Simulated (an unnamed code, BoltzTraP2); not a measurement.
# Strain and the band edges of CdTe

Aim: how do the band edges of CdTe move and split under small strains? The cell was relaxed beforehand at this level; its volume lies 9.5 % under that of the starting entry.

Program: the unnamed code. Level of theory: DFT LDA, scalar-relativistic, plane waves, PAW. Results are calculated unless marked as measured.

## Step 1: The starting structure

The structure is hexagonal, space group P6_3mc (No. 186). Conventional cell: a = 4.524 Å, b = 4.524 Å, c = 7.428 Å, α = 90.00°, β = 90.00°, γ = 120.00°. Nearest to Cd lie 4 Te at 2.77 to 2.78 Å. Te has 4 Cd at 2.77 to 2.78 Å nearest. Farther neighbours and most contacts between anions are not listed. That group holds within 0.01 Å; judged at 0.001 Å it is Cmc2_1 (No. 36).

## Step 2: Tight relaxation

The runs that follow take small differences, which need a base closer to rest than an ordinary relaxation gives.

Contents of input.yaml:

```yaml
crystal:
  lattice:
    - [2.2619565409, -3.918078387, 0.0]
    - [2.2619565409, 3.918078387, 0.0]
    - [0.0, 0.0, 7.427945433]
  atoms:
    - { symbol: Cd, position: [0.1665014367, 0.8334985633, -0.0004348656] }
    - { symbol: Cd, position: [0.8334985633, 0.1665014367, 0.4995651344] }
    - { symbol: Te, position: [0.8331961063, 0.1668038937, 0.1254348656] }
    - { symbol: Te, position: [0.1668038937, 0.8331961063, 0.6254348656] }
kpoints:
  mp_grid: { grid: [9, 9, 4] }
hamiltonian:
  xc: lda
scf:
  occupations: { method: fixed }
output:
  forces: true
  stress: true
  eigenvalues: true
relax:
  adjacent_minimum: "off"
  f_tol: 0.001
  max_steps: 60
  cell: { stress_tol: 0.01 }
```

The run is started by

```sh
$ dft run input.yaml --threads 2 --pin off --max-ram 5120MiB --backend cpu --events-out ev --progress --plain --runs-dir out
```

Numbers of over 12 decimals in the logs are rounded to 6 here.

Log:

```text
Engine: dft, x86_64-unknown-linux-gnu
Pseudopotentials: kind: paw
Pseudopotential: Cd, paw, valence charge 20, recommended cutoff 420 eV (normal), Cd.paw
Pseudopotential: Te, paw, valence charge 16, recommended cutoff 420 eV (normal), Te.paw
Functional definition: SPW92
  exchange = slater_x
  correlation = pw_c
Crystal: 4 atoms, lattice volume = 131.661 Å³
Basis set: ecut = 420 eV, 2563 PW (Γ)
[...]
cell:  # Å, volume = 131.6607 Å³
    - [2.2619565409, -3.918078387, 0.0]
    - [2.2619565409, 3.918078387, 0.0]
    - [0.0, 0.0, 7.427945433]
  atoms:
    - { symbol: Cd, position: [0.166501, 0.8334985633, -0.000434866] }
    - { symbol: Cd, position: [0.8334985633, 0.166501, 0.499565] }
    - { symbol: Te, position: [0.8331961063, 0.166804, 0.125435] }
    - { symbol: Te, position: [0.166804, 0.8331961063, 0.6254348656] }
[key lines of the parts left out:]
SCF converged after 6 iterations
Free energy (F): -29891.607306 eV
Fermi energy:    7.641617 eV
P = ⅓ Tr σ = -0.0050 GPa (-0.050 kbar)
```

It took 26 s on 2 threads of Intel Xeon Platinum 8488C (Sapphire Rapids), shared host; peak memory 0.64 GiB.

Little changed from the start: no atom moved by 0.005 Å and no cell edge by 0.1 %.

Numbers from this step:

```yaml
free_energy: -29891.6073 eV
pressure: -0.005025 GPa
energy_per_atom: -7472.9018 eV
volume_per_atom: 32.92 Å³
vbm_k: 0, 0, 0
cbm_k: 0, 0, 0
gap_on_the_ground_state_mesh: 0.6533 eV
direct_gap_on_the_ground_state_mesh: 0.6533 eV
```

## Step 3: Curvature at the band edges

Central differences along 13 directions give the curvature at each extremum. Two step lengths are used, which the caption names.

input.yaml, the sections that differ from step 2:

```yaml
scf:
  occupations: { method: gaussian, width: 0.01 }
  n_extra_bands: 10
output:
  eigenvalues: true
  eigenstates:
    kpoints:
      - [0.0, 0.0, 0.0]
      - [0.002880013, 0.002880013, 0.0]
      - [-0.004988652, 0.004988652, 0.0]
      - [0.0, 0.0, 0.009457554]
      - [-0.001491034, 0.005563986, 0.0]
      - [0.005563986, -0.001491034, 0.0]
      - [0.002036476, 0.002036476, 0.0066875]
      - [0.002036476, 0.002036476, -0.0066875]
      [... 98 more points cut here ...]
checkpoint:
  read: start.run
  write: ck
  compress: false
  write_wavefunctions: false
  write_every: 100000
# crystal, kpoints, hamiltonian: as in step 2
# relax: removed
```

Log:

```text
[...]
Crystal: 4 atoms, lattice volume = 131.661 Å³
Basis set: ecut = 420 eV, 2563 PW (Γ)
Bands: 46, of which v1, the nominal top of the filled ones, is band 36 counted from 1 (35 counted from 0)
Symmetry: 4 space group operations
[...]
k-points: 75 of 324 (time reversal used)
[...]
--- Band table (eV; the first three rows and the last of 75) ---
  k-point 0: bands = [... 32 lower, 6.7854, 7.5543, 7.6406, 7.6416, 8.2949, 9.1459, 12.0772, 12.0797, ... 6 higher]
  k-point 1: bands = [... 32 lower, 6.8956, 6.8962, 7.4975, 7.4984, 9.2741, 9.3182, 12.0696, 12.2006, ... 6 higher]
  k-point 2: bands = [... 32 lower, 7.1807, 7.1807, 7.1814, 7.1814, 9.5625, 9.5625, 12.5577, 12.5577, ... 6 higher]
  k-point 74: bands = [... 32 lower, 6.0765, 6.0765, 6.1792, 6.1792, 9.7843, 9.7843, 11.3669, 11.3669, ... 6 higher]
[key lines of the parts left out:]
SCF converged after 3 iterations
Free energy (F): -29891.607306 eV
Fermi energy:    7.968250 eV
```

The job ended after 25 s (2 threads; peak memory 0.63 GiB).

This step gave:

```
gap                             : 0.6533 eV
least direct gap at the extrema : 0.6533 eV
```

Principal masses from central differences at 0.008 and 0.03 1/Å; none where several bands meet, where no mass tensor could be fitted or where the gap at the point is too small for a parabola. Band extrema:

| band | point | k1 | k2 | k3 | valleys in the zone | degeneracy | E - E_VBM (eV) | direct gap there (eV) | m1 (m_e) | m2 (m_e) | m3 (m_e) | DOS mass of one valley (m_e) | conductivity mass (m_e) | non-parabolicity (1/eV) |
| --- | --- | --- | --- | --- | --- | --- | --- | --- | --- | --- | --- | --- | --- | --- |
| conduction | Γ | 0 | 0 | 0 | 1 | 1 | 0.6533 | 0.6533 | 0.0525 | 0.056 | 0.0561 | 0.0548 | 0.0548 | 1.4 |
| valence | Γ | 0 | 0 | 0 | 1 | 2 | 0 | 0.6533 | - | - | - | - | - | - |

The refined gap is 0.653 eV, within a few meV of the value on the ground-state mesh. Spin–orbit coupling is left out, and with these heavy atoms it can move the edges and change the masses.

## Step 4: Strained cell: uniform, +0.5 %

Uniform scaling of the cell gives the volume potentials and the stiffness against it.

The cell differs from the one that the last finished run ended in (a 4.524 → 4.547 Å, b 4.524 → 4.547 Å, c 7.428 → 7.465 Å).

Contents of input.yaml:

```yaml
crystal:
  lattice:
    - [2.2732663236, -3.9376687789, 0.0]
    - [2.2732663236, 3.9376687789, 0.0]
    - [0.0, 0.0, 7.4650851602]
  atoms:
    - { symbol: Cd, position: [0.1665014367, 0.8334985633, -0.0004348656] }
    - { symbol: Cd, position: [0.8334985633, 0.1665014367, 0.4995651344] }
    - { symbol: Te, position: [0.8331961063, 0.1668038937, 0.1254348656] }
    - { symbol: Te, position: [0.1668038937, 0.8331961063, 0.6254348656] }
kpoints:
  mp_grid: { grid: [6, 6, 4] }
hamiltonian:
  xc: lda
scf:
  occupations: { method: gaussian, width: 0.01 }
  n_extra_bands: 8
output:
  forces: true
  stress: true
  eigenvalues: true
  eigenstates: { kpoints: [[0.0, 0.0, 0.0], [0.0, 0.0, 0.0]] }
  write_potential: true
  volumetric_format: npy
relax:
  adjacent_minimum: "off"
  f_tol: 0.002
  max_steps: 30
```

Log:

```text
[...]
--- Relaxed structure (2 steps of the walk, 2 accepted, 0 SCFs on fresh bases) ---
  F+E_penalty+E_count = -29891.59606291 eV   max|allowed force component| = 5.116e-4 eV/Å
  atoms:
    - { symbol: Cd, position: [0.166501, 0.8334985633, -0.0004348656] }
    - { symbol: Cd, position: [0.8334985633, 0.166501, 0.499565] }
    - { symbol: Te, position: [0.8331961063, 0.166804, 0.1254348656] }
    - { symbol: Te, position: [0.166804, 0.8331961063, 0.6254348656] }
[key lines of the parts left out:]
SCF converged after 3 iterations
Free energy (F): -29891.596063 eV
Fermi energy:    7.727652 eV
P = ⅓ Tr σ = -0.6578 GPa (-6.578 kbar)
```

Run time: 11 s. Hardware: 2 threads; peak memory 0.53 GiB.

No atom moved by 0.005 Å in the relaxation.

From the run's Fermi level; bands 1 to 36 are filled. Levels at the listed points:

| k1 | k2 | k3 | band 34 (eV) | band 35 (eV) | band 36 (eV) | band 37 (eV) | band 38 (eV) | band 39 (eV) |
| --- | --- | --- | --- | --- | --- | --- | --- | --- |
| 0 | 0 | 0 | -0.388 | -0.3032 | -0.3022 | 0.3022 | 1.189 | 4.143 |
| 0 | 0 | 0 | -0.388 | -0.3032 | -0.3022 | 0.3022 | 1.189 | 4.143 |

The pressure is -0.66 GPa.

## Step 5: Strained cell: uniform, -0.5 %

The same strain reversed: the difference of the two runs gives the linear term.

The cell differs from the one that the last finished run ended in (a 4.547 → 4.502 Å, b 4.547 → 4.502 Å, c 7.465 → 7.391 Å).

input.yaml, as its differences from that of step 4:

```diff
@@ -2,5 +2,5 @@
   lattice:
-    - [2.2732663236, -3.9376687789, 0.0]
-    - [2.2732663236, 3.9376687789, 0.0]
-    - [0.0, 0.0, 7.4650851602]
+    - [2.2506467582, -3.8984879951, 0.0]
+    - [2.2506467582, 3.8984879951, 0.0]
+    - [0.0, 0.0, 7.3908057058]
   atoms:
```

Log:

```text
[...]
Crystal: 4 atoms, lattice volume = 129.696 Å³
Basis set: ecut = 420 eV, 2539 PW (Γ)
Bands: 44, of which v1, the nominal top of the filled ones, is band 36 counted from 1 (35 counted from 0)
Symmetry: 4 space group operations
[...]
k-points: 39 of 144 (time reversal used)
[...]
--- Relaxed structure (3 steps of the walk, 3 accepted, 0 SCFs on fresh bases) ---
  F+E_penalty+E_count = -29891.59573757 eV   max|allowed force component| = 3.018e-4 eV/Å
  atoms:
    - { symbol: Cd, position: [0.166629, 0.833371, -0.000508232] }
    - { symbol: Cd, position: [0.833371, 0.166629, 0.499492] }
    - { symbol: Te, position: [0.833314, 0.166686, 0.125508] }
    - { symbol: Te, position: [0.166686, 0.833314, 0.625508] }
[key lines of the parts left out:]
SCF converged after 4 iterations
Free energy (F): -29891.595738 eV
Fermi energy:    8.217420 eV
P = ⅓ Tr σ = 0.7218 GPa (7.218 kbar)
```

Wall time 18 s (2 threads); peak memory 0.52 GiB; 36 s of CPU time.

Hardly anything moved in the relaxation; the energy changed by under 0.2 meV an atom.

From the run's Fermi level; bands 1 to 36 are filled. Levels at the listed points:

| k1 | k2 | k3 | band 34 (eV) | band 35 (eV) | band 36 (eV) | band 37 (eV) | band 38 (eV) | band 39 (eV) |
| --- | --- | --- | --- | --- | --- | --- | --- | --- |
| 0 | 0 | 0 | -0.4412 | -0.3501 | -0.3496 | 0.3496 | 1.165 | 4.073 |
| 0 | 0 | 0 | -0.4412 | -0.3501 | -0.3496 | 0.3496 | 1.165 | 4.073 |

The pressure is 0.72 GPa.

## Step 6: Strained cell: along x, +0.5 %

A stretch along x gives the potentials and stresses for that axis.

The cell differs from the one that the last finished run ended in (a 4.502 → 4.530 Å, b 4.502 → 4.530 Å, c 7.391 → 7.428 Å, γ 120.0 → 119.8°).

input.yaml, as its differences from that of step 5:

```diff
@@ -2,5 +2,5 @@
   lattice:
-    - [2.2506467582, -3.8984879951, 0.0]
-    - [2.2506467582, 3.8984879951, 0.0]
-    - [0.0, 0.0, 7.3908057058]
+    - [2.2732663236, -3.918078387, 0.0]
+    - [2.2732663236, 3.918078387, 0.0]
+    - [0.0, 0.0, 7.427945433]
   atoms:
```

Log:

```text
[...]
Crystal: 4 atoms, lattice volume = 132.319 Å³
Basis set: ecut = 420 eV, 2579 PW (Γ)
Bands: 44, of which v1, the nominal top of the filled ones, is band 36 counted from 1 (35 counted from 0)
Symmetry: 4 space group operations
[...]
k-points: 39 of 144 (time reversal used)
[...]
--- Relaxed structure (4 steps of the walk, 4 accepted, 0 SCFs on fresh bases) ---
  F+E_penalty+E_count = -29891.59955753 eV   max|allowed force component| = 9.395e-5 eV/Å
  atoms:
    - { symbol: Cd, position: [0.166482, 0.833518, -0.000207932] }
    - { symbol: Cd, position: [0.833518, 0.166482, 0.499792] }
    - { symbol: Te, position: [0.832466, 0.167534, 0.125208] }
    - { symbol: Te, position: [0.167534, 0.832466, 0.625208] }
[key lines of the parts left out:]
SCF converged after 3 iterations
Free energy (F): -29891.599558 eV
Fermi energy:    7.891818 eV
P = ⅓ Tr σ = -0.2191 GPa (-2.191 kbar)
```

It took 23 s on 2 threads; peak memory 0.52 GiB; 45 s of CPU time.

The steps of the relaxation:

| step | energy less that of the first step (eV) | largest force component (eV/Å) |
| --- | --- | --- |
| 1 | 0.0000 | 0.0306 |
| 2 | -0.0001 | 0.0248 |
| 3 | -0.0002 | 0.0001 |
| 4 | -0.0002 | 0.0001 |

Forces are held to the 4 operations that the run works with; a distortion that breaks them can't arise in this run.

Final coordinates:

```xyz
4
Lattice="2.2733 -3.9181 0.0000 2.2733 3.9181 0.0000 0.0000 0.0000 7.4279" Properties=species:S:1:pos:R:3 pbc="T T T"
Cd    2.2733    2.6135   -0.0015
Cd    2.2733   -2.6135    3.7124
Te    2.2733   -2.6053    0.9300
Te    2.2733    2.6053    4.6440
```

From the run's Fermi level; bands 1 to 36 are filled. Levels at the listed points:

| k1 | k2 | k3 | band 34 (eV) | band 35 (eV) | band 36 (eV) | band 37 (eV) | band 38 (eV) | band 39 (eV) |
| --- | --- | --- | --- | --- | --- | --- | --- | --- |
| 0 | 0 | 0 | -0.4001 | -0.3353 | -0.316 | 0.316 | 1.157 | 4.09 |
| 0 | 0 | 0 | -0.4001 | -0.3353 | -0.316 | 0.316 | 1.157 | 4.09 |

## Step 7: Strained cell: along x, -0.5 %

The opposite sign, so that central differences cancel the even orders.

The cell differs from the one that the last finished run ended in (a 4.530 → 4.518 Å, b 4.530 → 4.518 Å, γ 119.8 → 120.3°).

input.yaml, as its differences from that of step 6:

```diff
@@ -2,4 +2,4 @@
   lattice:
-    - [2.2732663236, -3.918078387, 0.0]
-    - [2.2732663236, 3.918078387, 0.0]
+    - [2.2506467582, -3.918078387, 0.0]
+    - [2.2506467582, 3.918078387, 0.0]
     - [0.0, 0.0, 7.427945433]
```

Log:

```text
[...]
Crystal: 4 atoms, lattice volume = 131.002 Å³
Basis set: ecut = 420 eV, 2555 PW (Γ)
Bands: 44, of which v1, the nominal top of the filled ones, is band 36 counted from 1 (35 counted from 0)
Symmetry: 4 space group operations
[...]
k-points: 39 of 144 (time reversal used)
[...]
--- Relaxed structure (5 steps of the walk, 5 accepted, 0 SCFs on fresh bases) ---
  F+E_penalty+E_count = -29891.59939067 eV   max|allowed force component| = 4.098e-4 eV/Å
  atoms:
    - { symbol: Cd, position: [0.166986, 0.833014, -0.000747674] }
    - { symbol: Cd, position: [0.833014, 0.166986, 0.499252] }
    - { symbol: Te, position: [0.834349, 0.165651, 0.125748] }
    - { symbol: Te, position: [0.165651, 0.834349, 0.625748] }
[key lines of the parts left out:]
SCF converged after 4 iterations
Free energy (F): -29891.599391 eV
Fermi energy:    8.058011 eV
P = ⅓ Tr σ = 0.2353 GPa (2.353 kbar)
```

It took 29 s on 2 threads; peak memory 0.54 GiB.

Step by step:

| step | energy less that of the first step (eV) | largest force component (eV/Å) |
| --- | --- | --- |
| 1 | 0.0000 | 0.0329 |
| 2 | -0.0001 | 0.0288 |
| 3 | -0.0003 | 0.0011 |
| 4 | -0.0003 | 0.0011 |
| 5 | -0.0003 | 0.0004 |

The run keeps the 4 symmetry operations that it works with, so distortions that break them were not tested.

Final coordinates:

```cif
data_structure
_symmetry_space_group_name_H-M 'P 1'
_symmetry_Int_Tables_number 1
_cell_length_a 4.5185
_cell_length_b 4.5185
_cell_length_c 7.4279
_cell_angle_alpha 90.000
_cell_angle_beta 90.000
_cell_angle_gamma 120.252
_cell_volume 131.00
loop_
_atom_site_label
_atom_site_type_symbol
_atom_site_fract_x
_atom_site_fract_y
_atom_site_fract_z
_atom_site_occupancy
Cd1 Cd 0.16699 0.83301 0.99925 1
Cd2 Cd 0.83301 0.16699 0.49925 1
Te3 Te 0.83435 0.16565 0.12575 1
Te4 Te 0.16565 0.83435 0.62575 1
```

From the run's Fermi level; bands 1 to 36 are filled. Levels at the listed points:

| k1 | k2 | k3 | band 34 (eV) | band 35 (eV) | band 36 (eV) | band 37 (eV) | band 38 (eV) | band 39 (eV) |
| --- | --- | --- | --- | --- | --- | --- | --- | --- |
| 0 | 0 | 0 | -0.4385 | -0.3458 | -0.3256 | 0.3256 | 1.187 | 4.08 |
| 0 | 0 | 0 | -0.4385 | -0.3458 | -0.3256 | 0.3256 | 1.187 | 4.08 |

First to last step the energy falls by 0.000 eV; the largest move, 0.009 Å, is that of Te3 and 1 other atom alike.

## Step 8: Strained cell: along y, +0.5 %

A stretch along y gives the potentials and stresses for that axis.

The cell differs from the one that the last finished run ended in (a 4.518 → 4.541 Å, b 4.518 → 4.541 Å).

input.yaml, as its differences from that of step 7:

```diff
@@ -2,4 +2,4 @@
   lattice:
-    - [2.2506467582, -3.918078387, 0.0]
-    - [2.2506467582, 3.918078387, 0.0]
+    - [2.2619565409, -3.9376687789, 0.0]
+    - [2.2619565409, 3.9376687789, 0.0]
     - [0.0, 0.0, 7.427945433]
```

Log:

```text
[...]
Crystal: 4 atoms, lattice volume = 132.319 Å³
Basis set: ecut = 420 eV, 2583 PW (Γ)
Bands: 44, of which v1, the nominal top of the filled ones, is band 36 counted from 1 (35 counted from 0)
Symmetry: 4 space group operations
[...]
k-points: 39 of 144 (time reversal used)
[...]
--- Relaxed structure (4 steps of the walk, 4 accepted, 0 SCFs on fresh bases) ---
  F+E_penalty+E_count = -29891.59954614 eV   max|allowed force component| = 7.382e-4 eV/Å
  atoms:
    - { symbol: Cd, position: [0.167030, 0.832970, -0.00020545] }
    - { symbol: Cd, position: [0.832970, 0.167030, 0.499795] }
    - { symbol: Te, position: [0.834364, 0.165636, 0.125205] }
    - { symbol: Te, position: [0.165636, 0.834364, 0.625205] }
[key lines of the parts left out:]
SCF converged after 3 iterations
Free energy (F): -29891.599546 eV
Fermi energy:    7.891826 eV
P = ⅓ Tr σ = -0.2192 GPa (-2.192 kbar)
```

Run time: 27 s. Hardware: 2 threads; peak memory 0.53 GiB; 53 s of CPU time.

From the run's Fermi level; bands 1 to 36 are filled. Levels at the listed points:

| k1 | k2 | k3 | band 34 (eV) | band 35 (eV) | band 36 (eV) | band 37 (eV) | band 38 (eV) | band 39 (eV) |
| --- | --- | --- | --- | --- | --- | --- | --- | --- |
| 0 | 0 | 0 | -0.4001 | -0.3354 | -0.316 | 0.316 | 1.157 | 4.089 |
| 0 | 0 | 0 | -0.4001 | -0.3354 | -0.316 | 0.316 | 1.157 | 4.089 |

## Step 9: Strained cell: along y, -0.5 %

The opposite sign, so that central differences cancel the even orders.

The cell differs from the one that the last finished run ended in (a 4.541 → 4.507 Å, b 4.541 → 4.507 Å, γ 120.3 → 119.8°).

input.yaml, as its differences from that of step 8:

```diff
@@ -2,4 +2,4 @@
   lattice:
-    - [2.2619565409, -3.9376687789, 0.0]
-    - [2.2619565409, 3.9376687789, 0.0]
+    - [2.2619565409, -3.8984879951, 0.0]
+    - [2.2619565409, 3.8984879951, 0.0]
     - [0.0, 0.0, 7.427945433]
```

Log:

```text
[...]
Crystal: 4 atoms, lattice volume = 131.002 Å³
Basis set: ecut = 420 eV, 2551 PW (Γ)
Bands: 44, of which v1, the nominal top of the filled ones, is band 36 counted from 1 (35 counted from 0)
Symmetry: 4 space group operations
[...]
k-points: 39 of 144 (time reversal used)
[...]
--- Relaxed structure (4 steps of the walk, 4 accepted, 0 SCFs on fresh bases) ---
  F+E_penalty+E_count = -29891.59939644 eV   max|allowed force component| = 1.337e-4 eV/Å
  atoms:
    - { symbol: Cd, position: [0.166469, 0.833531, -0.000742723] }
    - { symbol: Cd, position: [0.833531, 0.166469, 0.499257] }
    - { symbol: Te, position: [0.832438, 0.167562, 0.125743] }
    - { symbol: Te, position: [0.167562, 0.832438, 0.625743] }
[key lines of the parts left out:]
SCF converged after 3 iterations
Free energy (F): -29891.599396 eV
Fermi energy:    8.057908 eV
P = ⅓ Tr σ = 0.2354 GPa (2.354 kbar)
```

The job ended after 23 s (2 threads; peak memory 0.53 GiB; 46 s of CPU time).

From the run's Fermi level; bands 1 to 36 are filled. Levels at the listed points:

| k1 | k2 | k3 | band 34 (eV) | band 35 (eV) | band 36 (eV) | band 37 (eV) | band 38 (eV) | band 39 (eV) |
| --- | --- | --- | --- | --- | --- | --- | --- | --- |
| 0 | 0 | 0 | -0.4383 | -0.3455 | -0.3258 | 0.3258 | 1.187 | 4.082 |
| 0 | 0 | 0 | -0.4383 | -0.3455 | -0.3258 | 0.3258 | 1.187 | 4.082 |

(Continued in part 2 of 2.)

[Launcher and loader lines and one remark on files are left out of these logs.]

[Logs are printed without paths, hosts, clocks, repeated set-up lines and the standing remarks that a program may print on its own settings, such as how far it seeks lower states.]

[Hosts, paths, dates, database ids (printed as entryN), source tags and the programs' standing remarks are cut or masked in the printed files.]
